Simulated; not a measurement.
# Collinear magnetic orders of CrN in F-43m, not its usual structure

Aim: find out whether CrN in F-43m, not its usual structure carries moments, and which collinear order costs least.

Method: LDA with U = 2.1 eV on Cr d; plane-wave spin-polarised DFT, collinear, default PAW files, self-consistent single point.

Most raw output is cut from this account.

### Step 1. Starting point

The structure is cubic, space group F-43m (No. 216). The conventional cell has a = 4.400 Å, b = 4.400 Å, c = 4.400 Å, α = 90.00°, β = 90.00°, γ = 90.00°. Nearest to Cr lie 4 N at 1.91 Å. N has 4 Cr at 1.91 Å nearest. Farther neighbours and most contacts between anions are not listed.

### Step 2. Order 1, typed as ferro +

A self-consistent run from these starting moments shows which magnetic state they lead to.

All moments start parallel, the simplest order.

The input, input.yaml:

```yaml
crystal:
  lattice:
    - [0.0, 2.19985822, 2.19985822]
    - [2.19985822, 0.0, 2.19985822]
    - [2.19985822, 2.19985822, 0.0]
  atoms:
    - { symbol: Cr, position: [0.25, 0.25, 0.25], spin: 3.0 }
    - { symbol: "N", position: [0.0, 0.0, 0.0] }
magnetization:
  spin_polarized: true
kpoints:
  mp_grid: { grid: [12, 12, 12] }
hamiltonian:
  xc: lda
  hubbard: { sites: [{ species: Cr, l: d, u_eff: 2.1 }] }
scf:
  occupations: { method: fermi_dirac, width: 0.02 }
checkpoint:
  write: ground.run
  compress: false
  write_wavefunctions: false
  write_every: 100000
```

Started as:

```console
dft run input.yaml --threads 2 --pin off --max-ram 5120MiB --backend cpu --events-out ev --progress --plain --runs-dir out
```

It took 5 s on 2 threads of Arm Neoverse V1, shared host; peak memory 0.32 GiB.

Site moment by atom:

```tsv
atom	site moment (μB)
Cr1	1.88
N2	-0.15
```

The run ends ferromagnetic, with moments up to 1.88 μB.

### Step 3. Start 2: antiferro q=(0,0,1/2) +−

Wavevectors q are in fractions of the reciprocal vectors of the first cell as typed.

Now an order with opposed moments, at the same cutoff and smearing.

To compare like with like, the orbital state of the lowest run so far is carried over.

The cell is doubled to 4 atoms to hold this order.

The input, input.yaml:

```yaml
crystal:
  lattice:
    - [0.0, 2.19985822, 2.19985822]
    - [2.19985822, 0.0, 2.19985822]
    - [4.39971644, 4.39971644, 0.0]
  atoms:
    - { symbol: Cr, position: [0.25, 0.25, 0.125], spin: 3.0 }
    - { symbol: Cr, position: [0.25, 0.25, 0.625], spin: -3.0 }
    - { symbol: "N", position: [0.0, 0.0, 0.0] }
    - { symbol: "N", position: [0.0, 0.0, 0.5] }
magnetization:
  spin_polarized: true
kpoints:
  mp_grid: { grid: [12, 12, 6] }
hamiltonian:
  xc: lda
  hubbard:
    occupation_matrices:
      a0_more:
        matrix:
          - [0.918, 0.0, 0.0, 0.0, 0.0]
          - [0.0, 0.5827, 0.0, 0.0, 0.0]
          - [0.0, 0.0, 0.5827, 0.0, 0.0]
          - [0.0, 0.0, 0.0, 0.918, 0.0]
          - [0.0, 0.0, 0.0, 0.0, 0.5827]
      a0_less:
        matrix:
          - [0.1165, 0.0, 0.0, 0.0, 0.0]
          - [0.0, 0.3194, 0.0, 0.0, 0.0]
          - [0.0, 0.0, 0.3194, 0.0, 0.0]
          - [0.0, 0.0, 0.0, 0.1165, 0.0]
          - [0.0, 0.0, 0.0, 0.0, 0.3194]
    sites:
      - { site: 0, l: d, u_eff: 2.1, starting_ns: [{ spin: up, occupation_matrix: a0_more }, { spin: down, occupation_matrix: a0_less }] }
      - { site: 1, l: d, u_eff: 2.1, starting_ns: [{ spin: up, occupation_matrix: a0_less }, { spin: down, occupation_matrix: a0_more }] }
scf:
  occupations: { method: fermi_dirac, width: 0.02 }
  lower_state_search: "off"
checkpoint:
  write: ground.run
  compress: false
  write_wavefunctions: false
  write_every: 100000
```

Elapsed: 23 s, on 2 threads; peak memory 0.52 GiB; 46 s of CPU time.

Site moment by atom:

```tsv
atom	site moment (μB)
Cr1	1.81
Cr2	-1.81
N3	-0.10
N4	0.10
```

The run ends antiferromagnetic, with moments up to 1.81 μB, 40.3 meV an atom above the first run in free energy.

### Step 4. Start 3: antiferro q=(0,1/2,1/2) +−

The shells start from the occupation matrices of the lowest run so far, in the hope that the orders share one orbital state.

This order needs a doubled cell of 4 atoms.

This run holds the same structure in another cell (b 3.111 → 6.222 Å, c 6.222 → 5.389 Å, α 60.0 → 30.0°, β 60.0 → 54.7°).

input.yaml, the sections that differ from step 3:

```yaml
crystal:
  lattice:
    - [0.0, 2.19985822, 2.19985822]
    - [4.39971644, 0.0, 4.39971644]
    - [4.39971644, 2.19985822, 2.19985822]
  atoms:
    - { symbol: Cr, position: [0.25, 0.0, 0.25], spin: 3.0 }
    - { symbol: Cr, position: [0.25, 0.5, 0.25], spin: -3.0 }
    - { symbol: "N", position: [0.0, 0.0, 0.0] }
    - { symbol: "N", position: [0.0, 0.5, 0.0] }
kpoints:
  mp_grid: { grid: [12, 6, 12] }
# magnetization, hamiltonian, scf, checkpoint: as in step 3
```

Run time: 11 s. Hardware: 2 threads; peak memory 0.47 GiB; 22 s of CPU time.

Site moment by atom:

```tsv
atom	site moment (μB)
Cr1	1.69
Cr2	-1.69
N3	0.00
N4	0.00
```

The run ends antiferromagnetic, with moments up to 1.69 μB, 69.7 meV an atom above the first run in free energy.

### Step 5. Ranking

Lowest of the starts tried; no proof of the ground state. Ranking, by row:

```tsv
typed order	final state	order kept	energy over the lowest (meV an atom)	energy (meV a magnetic atom)	largest moment (μB)	net moment (μB a cell)	atoms
ferro +	ferromagnetic	yes	0	0	1.884	2.243	2
antiferro q=(0,0,1/2) +-	antiferromagnetic	yes	40.32	80.63	1.807	0	4
antiferro q=(0,1/2,1/2) +-	antiferromagnetic	yes	69.73	139.5	1.691	0	4
```

### Step 6. Against a Heisenberg model

Couplings from a run on the lowest state (constrained moments), the nearest shells, then any above a tenth of the largest J:

```tsv
pair	distance (Å)	mean J (meV)	range within the shell (meV)
Cr–Cr	3.11	8.36	0
Cr–Cr	4.40	1.16	0
Cr–Cr	5.39	-1.60	0
Cr–Cr	6.22	-0.0494	0
Cr–Cr	6.96	-0.229	0
Cr–Cr	7.62	-0.831	0
Cr–Cr	8.23	0.358	0
Cr–Cr	8.80	-0.755	0
```

With E = −Σ J e·e over ordered pairs, summed pair by pair out to 10.78 Å, the orders cost (meV a magnetic atom):

```tsv
typed order	self-consistent	from the couplings
ferro +	0.0	0.0
antiferro q=(0,0,1/2) +-	80.6	90.8
antiferro q=(0,1/2,1/2) +-	139.5	129.6
```

### Step 7. Results

* lowest state found: ferromagnetic (typed ferro +)
* largest site moment in that state: 1.88 μB
* net moment a cell in that state: 2.24 μB
* next state: antiferromagnetic, 80.6 meV a magnetic atom higher

What this shows: Of the runs that finished, the ferromagnetic state from the start «ferro +» lies lowest, with moments up to 1.88 μB, 81 meV a magnetic atom below the next, an antiferromagnetic state. The couplings rank the orders as the self-consistent runs do; the largest miss is 10.2 meV, on an order at 80.6 meV.

Caveats: Only free energies at a smearing of 0.02 eV are compared; with states at the Fermi level the differences shift at zero width. Only 3 distinct collinear end states were compared; further patterns, canted and longer-period orders are not in the ranking. The cell is a computed entry of a database, at its computed volume; whether it is the phase that this substance takes at low temperature was not checked, so the results belong to this structure alone.

[Logs and program files are shortened in this print: banners, set-up blocks, solver, clock and traceback lines can be left out without a mark of their own.]

[Logs are printed without paths, hosts, clocks, repeated set-up lines and the standing remarks that a program may print on its own settings, such as how far it seeks lower states.]

[Hosts, paths, dates, database ids (printed as entryN), source tags and the programs' standing remarks are cut or masked in the printed files.]

[Where a cell is said to come from a database of computed structures, the database is the Materials Project.]
